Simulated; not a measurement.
# Charge state 0 of V_F in BaF2 (Fm-3m)

How does the lattice of BaF2 (Fm-3m) respond to V_F at charge 0, and which states lie at the filling edge? The model is a cell of 192 host atoms with 1 F taken out.

Calculated with an electronic-structure code; plane-wave PAW DFT, PBE; relaxation and single points of a defect supercell.

### Step 1. The starting structure

The cell holds 191 atoms: 64 Ba and 127 F. Cell: a = 17.663 Å, b = 17.663 Å, c = 17.663 Å, α = 60.0°, β = 60.0°, γ = 60.0°. It derives from BaF2 (space group Fm-3m). Nearest the centre at fractional (0.312, 0.562, 0.562): Ba81 at 2.70 Å, Ba79 at 2.70 Å, Ba90 at 2.70 Å, Ba126 at 2.70 Å, F33 at 3.12 Å, F30 at 3.12 Å, F21 at 3.12 Å, F78 at 3.12 Å.

Known beforehand: the electronic dielectric constant, 2.37, and the static one, 10.09, computed on the host (DFPT, PBEsol, on the PBE cell), and a cell off the functional's own equilibrium shifts the ionic part.

The cell's shortest repeat is 17.7 Å.

The total moment is held at 1 μB.

### Step 2. Relaxation, PBE

Each atom starts 0.05 Å or so off its site in a random direction: a symmetric start keeps its symmetry, and would miss off-centre moves and Jahn–Teller distortions. Forces are taken at the zone centre alone. The electron count is odd, so at least one spin is unpaired; this run locks the moment at 1 μB.

Input file q0_M1.relax_smeared/input.yaml:

```yaml
crystal:
  lattice:
    - [0.0, 3.12237195, 3.12237195]
    - [3.12237195, 0.0, 3.12237195]
    - [3.12237195, 3.12237195, 0.0]
  atoms:
    - { symbol: Ba, position: [0.0, 0.0, 0.0] }
    - { symbol: F, position: [0.25, 0.25, 0.25] }
    - { symbol: F, position: [0.75, 0.75, 0.75] }
  supercell: [4, 4, 4]
  defects: [{ vacancy: 79 }]
basis:
  ecutwfc: 420
  xc_grid: 2
hamiltonian:
  xc: pbe
kpoints:
  mp_grid: { grid: [1, 1, 1] }
magnetization:
  spin_polarized: true
  initial_magnetization: 1
  spin_locking: { lock_magnetization: hard }
scf:
  occupations: { method: fermi_dirac, width: 0.01 }
  max_iter: 100
output:
  forces: true
  charged_corrections: { epsilon: 2.37, static_epsilon: 10.09 }
relax:
  f_tol: 0.01
  max_steps: 80
  random_displacement: { amplitude: 0.05, seed: 7 }
checkpoint:
  write: "../q0_M1.relax_smeared.run"
  compress: false
  write_wavefunctions: true
  write_every: 100000
```

On the command line:

```console
> dft run input.yaml --threads 12 --pin off --max-ram 56524MiB --backend cuda --events-out ev --progress --plain --runs-dir out
```

Numbers of over 12 decimals in the logs are rounded to 6 here.

What it wrote:

```text
[... repeated set-up lines and file paths are left out, and long positions are rounded to six places ...]
Engine: dft, aarch64-unknown-linux-gnu
Pseudopotentials: kind: paw
Pseudopotential: Ba, paw, valence charge 10, recommended cutoff 420 eV (normal), Ba.paw
Pseudopotential: F, paw, valence charge 7, recommended cutoff 420 eV (normal), F.paw
Functional definition: PBE
  parameter kappa = 0.804
  parameter beta = 0.066725
  exchange = pbe_x(kappa = kappa, mu = beta*pi^2/3)
  correlation = pbe_c(beta = beta)
[...]
Crystal: 191 atoms, lattice volume = 3896.403 Å³
Basis set: ecut = 420 eV, 76321 PW (Γ), exchange–correlation on 240×240×240 points (8 copies of the dense FFT grid, shifted against one another)
Bands: 956, of which v1, the nominal top of the filled ones, is band 765 counted from 1 (764 counted from 0)
Symmetry: 1 space group operations
k-points: 1
Non-local potential: Ba, projectors of the file, l = 0: 3, l = 1: 2, l = 2: 2, l = 3: 2
Non-local potential: F, projectors of the file, l = 0: 2, l = 1: 2, l = 2: 1
PAW form: soft (Blöchl's): semilocal exchange-correlation on the pseudo side does not see the compensation charge
PAW one-centre angular grid: Ba, 194 points (default); XC on 64 Gauss nodes
PAW one-centre angular grid: F, 110 points (default); XC on 64 Gauss nodes
Initial density: superposition of atomic densities (chi_scale 0.1, normalization cell, long waves kept (reshape's long-wave potential 0.33 eV rms))
Starting moments: Σ|m| = 1 μB on 191 of 191 sites
Initial wavefunctions: pseudopotential atomic-orbital guess
[...]
Functional: x = pbe(κ = 0.804, μ = 0.219515), c = pbe(β = 0.066725)
SCF iter   1: F=—  HF=-484008.150400 eV  |F-HF|=—  |Δ(HF+E_count)|=         —  Δρ=7.17e-2 (↑7.17e-2 ↓7.13e-2)  dr2=7.22e2  dr2_m=5.16e-2  M=1.000 μB ∫|m|=1.119 μB  β_m=0.30  ethr=3.10e-3  ⟨swp⟩=9.0  Hψ=10900  notcnv=0  defer=264
preconditioner: auto → Resta (q_TF=auto, 2.334 Å⁻¹)  ε∞=3.9  [insulator: Δε(μ)=0.999 eV  Ē_g=13.148 eV  σ=0.010 eV  W_gap=1.00  n_scr=868 (ndim 8)  ℏωp=22.3 eV  f_vac=0.000  D(μ)=0.00/eV (n_scr^D=0)  ε∞_Penn≈3.9]
spin=Collinear: Resta preconditioning applied to the charge; magnetization (m = ρ↑ − ρ↓) channel mixes plain (no charge-response kernel on spin).
SCF iter   2: F=—  HF=-483852.019069 eV  |F-HF|=—  |Δ(HF+E_count)|=    1.56e2  Δρ=1.74e-2 (↑1.74e-2 ↓1.72e-2)  dr2=9.36e1  dr2_m=3.14e-2  M=1.000 μB ∫|m|=1.082 μB  β_m=0.35  ethr=3.10e-3  ⟨swp⟩=3.0  Hψ=4376  notcnv=0  defer=374
[...]
SCF iter  11: F=-483821.232802 eV  HF=-483821.232802 eV  |F-HF|=1.31e-7  |Δ(HF+E_count)|=   2.11e-5  Δρ=2.78e-6 (↑2.78e-6 ↓2.78e-6)  dr2=1.05e-6  dr2_m=9.67e-10  M=1.000 μB ∫|m|=1.011 μB  ethr=1.64e-10  ⟨swp⟩=4.5  Hψ=5185  notcnv=0
SCF 1 converged in 11 iterations: F = -483821.232802 eV  dr2 = 1.05e-6
  greatest PAW one-centre occupation: 0.956 electrons in one spin orbital (limit 2), on the Ba atom at site 125 (counted from 0), in its partial waves of l = 0
relax step   1: F+E_penalty+E_count = -483821.23280174 eV  Δ(F+E_penalty+E_count) = +0.000e0 eV  max|allowed force component| = 5.519e-1 eV/Å  Δτ_max = 0.0000 Å  (11 SCF iters, dr2 threshold 2.50e-6 eV, accepted)
[... the SCF cycles and remarks between the steps are left out from here to the last step ...]
relax step   2: F+E_penalty+E_count = -483820.00510846 eV  Δ(F+E_penalty+E_count) = +1.228e0 eV  max|allowed force component| = 1.519e0 eV/Å  Δτ_max = 0.1988 Å  (8 SCF iters, dr2 threshold 1.90e-5 eV, rejected (line search))
relax step   3: F+E_penalty+E_count = -483822.25102346 eV  Δ(F+E_penalty+E_count) = -1.018e0 eV  max|allowed force component| = 2.081e-2 eV/Å  Δτ_max = 0.0907 Å  (11 SCF iters, accepted)
[...]
SCF 4 converged in 7 iterations: F = -483822.254889 eV  dr2 = 1.69e-8
[...]
relax step   4: F+E_penalty+E_count = -483822.25488923 eV  Δ(F+E_penalty+E_count) = -3.866e-3 eV  max|allowed force component| = 2.953e-3 eV/Å  Δτ_max = 0.0086 Å  (7 SCF iters, accepted)
[...]
SCF converged after 7 iterations
[...]
- { symbol: F, position: [0.687523, 0.937474, 0.187623] }
    - { symbol: Ba, position: [0.499909, 0.749829, 0.250256] }
    - { symbol: F, position: [0.562372, 0.812289, 0.312744] }
    - { symbol: F, position: [0.687546, 0.937459, 0.437614] }
    - { symbol: Ba, position: [0.499917, 0.749839, 0.500149] }
    - { symbol: F, position: [0.562527, 0.812435, 0.562545] }
    - { symbol: F, position: [0.687528, 0.937490, 0.687606] }
    - { symbol: Ba, position: [0.500077, 0.749982, 0.750036] }
    - { symbol: F, position: [0.562575, 0.812491, 0.812550] }
    - { symbol: F, position: [0.687503, 0.937504, 0.937566] }
    - { symbol: Ba, position: [0.750036, -4.881162216252566e-6, 8.897738459173743e-5] }
    - { symbol: F, position: [0.812542, 0.062499, 0.062566] }
    - { symbol: F, position: [0.937491, 0.187442, 0.187527] }
    - { symbol: Ba, position: [0.750057, -1.706203295603892e-5, 0.250077] }
    - { symbol: F, position: [0.812523, 0.062450, 0.312608] }
    - { symbol: F, position: [0.937644, 0.187498, 0.437521] }
    - { symbol: Ba, position: [0.750002, -3.98488489969373e-5, 0.500073] }
    - { symbol: F, position: [0.812512, 0.062404, 0.562631] }
    - { symbol: F, position: [0.937512, 0.187446, 0.687741] }
    - { symbol: Ba, position: [0.750003, -2.174458941500701e-5, 0.750141] }
    - { symbol: F, position: [0.812522, 0.062467, 0.812611] }
    - { symbol: F, position: [0.937587, 0.187490, 0.937593] }
    - { symbol: Ba, position: [0.750049, 0.249967, 8.154408872895758e-5] }
    - { symbol: F, position: [0.812501, 0.312518, 0.062528] }
    - { symbol: F, position: [0.937636, 0.437425, 0.187615] }
    - { symbol: Ba, position: [0.750024, 0.249988, 0.250067] }
    - { symbol: F, position: [0.812741, 0.312328, 0.312389] }
    - { symbol: F, position: [0.937632, 0.437435, 0.437470] }
    - { symbol: Ba, position: [0.750542, 0.249566, 0.500029] }
    - { symbol: F, position: [0.812760, 0.312303, 0.562731] }
    - { symbol: F, position: [0.937541, 0.437501, 0.687572] }
    - { symbol: Ba, position: [0.750015, 0.249990, 0.750097] }
    - { symbol: F, position: [0.812542, 0.312478, 0.812622] }
    - { symbol: F, position: [0.937547, 0.437501, 0.937546] }
    - { symbol: Ba, position: [0.750022, 0.499983, 2.379079655301375e-5] }
    - { symbol: F, position: [0.812508, 0.562552, 0.062511] }
    - { symbol: F, position: [0.937496, 0.687654, 0.187484] }
    - { symbol: Ba, position: [0.750532, 0.499954, 0.249662] }
    - { symbol: F, position: [0.812722, 0.562681, 0.312388] }
    - { symbol: F, position: [0.937530, 0.687514, 0.437570] }
    - { symbol: Ba, position: [0.750521, 0.499949, 0.500024] }
    - { symbol: F, position: [0.812504, 0.562519, 0.562631] }
    - { symbol: F, position: [0.937612, 0.687490, 0.687538] }
    - { symbol: Ba, position: [0.750017, 0.499966, 0.750139] }
    - { symbol: F, position: [0.812637, 0.562499, 0.812511] }
    - { symbol: F, position: [0.937526, 0.687528, 0.937548] }
    - { symbol: Ba, position: [0.749996, 0.750077, 4.213547605602663e-5] }
    - { symbol: F, position: [0.812506, 0.812551, 0.062531] }
    - { symbol: F, position: [0.937568, 0.937479, 0.187576] }
    - { symbol: Ba, position: [0.750013, 0.750027, 0.250070] }
    - { symbol: F, position: [0.812529, 0.812509, 0.312611] }
    - { symbol: F, position: [0.937526, 0.937444, 0.437580] }
    - { symbol: Ba, position: [0.750016, 0.750041, 0.500080] }
    - { symbol: F, position: [0.812621, 0.812460, 0.562582] }
    - { symbol: F, position: [0.937526, 0.937490, 0.687600] }
    - { symbol: Ba, position: [0.750058, 0.749999, 0.750076] }
    - { symbol: F, position: [0.812652, 0.812471, 0.812512] }
    - { symbol: F, position: [0.937572, 0.937494, 0.937562] }
```

It took 14 s on 1 × NVIDIA GB200 with 12 threads of Arm Neoverse V2, shared host; peak memory 5.1 GiB; 35 s of CPU time.

Relaxation path:

```
step  energy less that of the first step (eV)  largest force component (eV/Å)
   1                                   0.0000                          0.5519
   2                                   1.2277                          1.5188
   3                                  -1.0182                          0.0208
   4                                  -1.0221                          0.0030
```

Relaxation step 2 was tried and not accepted.

The atoms that moved most (Å, from the sites as typed, ahead of the random displacement):

```
 atom      dx      dy      dz  length
 Ba90   0.026  -0.025   0.025   0.044
 Ba81   0.025   0.025  -0.026   0.044
Ba126  -0.026   0.025   0.025   0.044
 Ba79  -0.025  -0.025  -0.025   0.044
 F113  -0.017   0.017   0.016   0.029
  F24   0.016   0.016  -0.017   0.028
  F18  -0.016  -0.017  -0.016   0.028
  F42   0.016  -0.016   0.016   0.028
```

The largest force component ends at 0.0030 eV/Å, within the tolerance of 0.01 eV/Å. The energy fell by 1.02 eV, counted from the randomly displaced start.

Neighbours of the ideal centre at the end:

```
 atom  distance (Å)
 Ba79         2.746
 Ba90         2.748
Ba126         2.749
 Ba81         2.749
  F30         3.108
  F66         3.109
  F21         3.109
  F78         3.109
  F69         3.111
  F33         3.111
```

### Step 3. Levels and charges at this geometry

This run also reports how far each state near the gap is spread, and the spin density at the nuclei.

Input file q0_M1.point/input.yaml:

```yaml
crystal:
  checkpoint: "../q0_M1.relax_smeared.run"
  host: checkpoint
basis:
  ecutwfc: 420
  xc_grid: 2
hamiltonian:
  xc: pbe
kpoints:
  mp_grid: { grid: [1, 1, 1] }
magnetization:
  spin_polarized: true
  initial_magnetization: 1
  spin_locking: { lock_magnetization: hard }
scf:
  occupations: { method: fermi_dirac, width: 0.01 }
  max_iter: 100
output:
  forces: true
  eigenvalues: true
  charged_corrections:
    epsilon: 2.37
    static_epsilon: 10.09
    defect_position: [0.3125, 0.5625, 0.5625]
  eigenstates: { localisation: true }
  populations: true
  efg: {}
  band_densities: [{ bands: [v1, v1] }, { bands: [c1, c1] }]
  write_density: true
  write_potential: true
  volumetric_format: npy
checkpoint:
  read: "../q0_M1.relax_smeared.run"
  write: "../q0_M1.point.run"
  compress: false
  write_wavefunctions: false
  write_every: 100000
```

What it wrote:

```text
crystal.checkpoint: the structure is that of <dir>, a `relax` run, at its step 4: its result, under pbe at a charge of 0 e; 191 atoms read, 0 with a starting moment; crystal.structure_sha256 for this  [...]
Ba: output.efg is read without spin–orbit coupling, which moves field gradients at and beside such atoms by some per cent and up to a factor of two; PAW files take it under magnetization.noncollinear  [...]
[...]
Crystal: 191 atoms, lattice volume = 3896.403 Å³
Basis set: ecut = 420 eV, 76321 PW (Γ), exchange–correlation on 240×240×240 points (8 copies of the dense FFT grid, shifted against one another)
Bands: 956, of which v1, the nominal top of the filled ones, is band 765 counted from 1 (764 counted from 0)
[...]
SCF iter   2: F=-483822.254889 eV  HF=-483822.254889 eV  |F-HF|=6.00e-9  |Δ(HF+E_count)|=   2.44e-9  Δρ=1.85e-7 (↑1.85e-7 ↓1.81e-7)  dr2=7.21e-9  dr2_m=4.88e-12  M=1.000 μB ∫|m|=1.011 μB  ethr=1.10e-1 [...]
SCF 1 converged in 2 iterations: F = -483822.254889 eV  dr2 = 7.21e-9
[...]
SCF converged after 2 iterations
[...]
Magnetization: 1.0000 μB (765.0000 up, 764.0000 down)
Absolute magnetization: 1.0127 μB (∫|ρ↑−ρ↓|, with the PAW one-centre terms)
[...]
spilling = 0.009439 (of n_electrons = 1529.000000)
--- Band densities, each state counted as filled ---
[...]
```

Wall time 20 s (1 × NVIDIA GB200 with 12 threads); peak memory 4.4 GiB.

States next to the filling edge at the first k-point, on the run's own zero (eigenstates.tsv). The participation number counts the atoms that a state is spread over, of 191; bands count from 0.

```
spin  band  energy (eV)  occupation  participation  largest share on  share
down   758        2.912        1.00           98.1               F83   0.02
down   759        2.912        1.00           96.0               F92   0.02
down   760        2.912        1.00           98.8              F106   0.02
down   761        2.914        1.00           97.4               F23   0.02
down   762        2.914        1.00           97.5               F47   0.02
down   763        2.914        1.00           90.4               F41   0.03
down   764        9.364        0.00           25.1              Ba79   0.08
down   765        9.858        0.00           68.3              Ba79   0.05
down   766       10.141        0.00          113.5              Ba81   0.03
down   767       10.141        0.00          116.1              Ba81   0.03
down   768       10.141        0.00          110.1              Ba90   0.03
  up   759        2.912        1.00           95.9               F92   0.02
  up   760        2.912        1.00           98.8              F106   0.02
  up   761        2.913        1.00           96.6               F23   0.02
  up   762        2.913        1.00           96.8               F47   0.02
  up   763        2.913        1.00           90.0               F41   0.03
  up   764        8.501        1.00            9.8              Ba79   0.15
  up   765        9.722        0.00          174.4              Ba79   0.01
  up   766       10.095        0.00           52.9              Ba81   0.06
  up   767       10.095        0.00           54.4              Ba81   0.06
  up   768       10.095        0.00           51.8              Ba90   0.06
  up   769       10.315        0.00           84.1              Ba81   0.04
```

Under PBE at the zone centre alone, the highest filled state is spin up, spread over 10 of 191 atoms, and the lowest empty one, 0.86 eV above it, is spin down, spread over 25 of 191 atoms.

The atoms' spheres hold 0.17 of the 1 μB, none over 0.03 μB.

Isotropic hyperfine couplings from the contact spin densities (Fermi contact term with core polarisation, no dipolar part), the largest:

```
 atom  isotope  distance from the centre (Å)  contact spin density (e/Å³)  A (MHz)
 Ba81    137Ba                          2.75                         3.78    279.9
 Ba79    137Ba                          2.75                         3.78    279.9
Ba126    137Ba                          2.75                         3.77    279.6
 Ba90    137Ba                          2.75                         3.77    279.6
  F69      19F                          3.11                       0.0931     58.0
  F78      19F                          3.11                       0.0930     58.0
  F24      19F                          5.44                       0.0930     58.0
  F18      19F                          5.43                       0.0930     58.0
  F42      19F                          5.44                       0.0930     58.0
  F21      19F                          3.11                       0.0929     58.0
```

From the caveats of place-levels on the PBE run of this state at the zone centre alone, each cut to its opening words:

- charge 0 (1 μB): its only k-point is the zone centre, where a defect's energies can be off by tenths of an eV or more

### Step 4. Summary of results

| Quantity | Value |
| --- | --- |
| charge | 0 |
| total moment | 1.00 μB, locked in the input |
| energy gained in the first finished relaxation of this state as set up | 1.02 eV, from the randomly displaced start |
| largest displacement from the ideal sites | 0.04 Å |
| atoms nearest to the centre | Ba 2.75, Ba 2.75, Ba 2.75, Ba 2.75, F 3.11, F 3.11, F 3.11, F 3.11, F 3.11, F 3.11 Å |
| highest filled state at the first k-point | spin up, spread over 10 of 191 atoms |
| lowest empty state at the first k-point | 0.86 eV above it, spin down, spread over 25 of 191 atoms |
| largest contact hyperfine coupling | 280 MHz (137Ba, Ba81) |

At charge 0 the cell relaxes by 1.02 eV from its start (a figure that depends in part on that start) in its first finished relaxation; after the last one (PBE) atoms stand up to 0.04 Å from the ideal sites; at the first k-point the highest filled state is spread over 10 of 191 atoms and the lowest empty one lies 0.86 eV above it. place-levels (PBE) holds charge 0 at 1 μB. The energy fell by 1.022 eV from the randomly displaced start; against the sites as typed, Ba90 ends farthest off, by 0.04 Å. Limits: PBE makes the gap too small and tends to spread out bound carriers; spin–orbit coupling, which can matter with heavy atoms, is left out.

[Logs are printed without paths, hosts, clocks, repeated set-up lines and the standing remarks that a program may print on its own settings, such as how far it seeks lower states.]

[Hosts, paths, dates, database ids (printed as entryN), source tags and the programs' standing remarks are cut or masked in the printed files.]

[A defect's name tells the site on which it was built; relaxed atoms can leave that site.]

[For some hosts the program warned that the k-mesh of the response run may be too coarse for force constants and the static dielectric constant; such warnings are not shown here.]
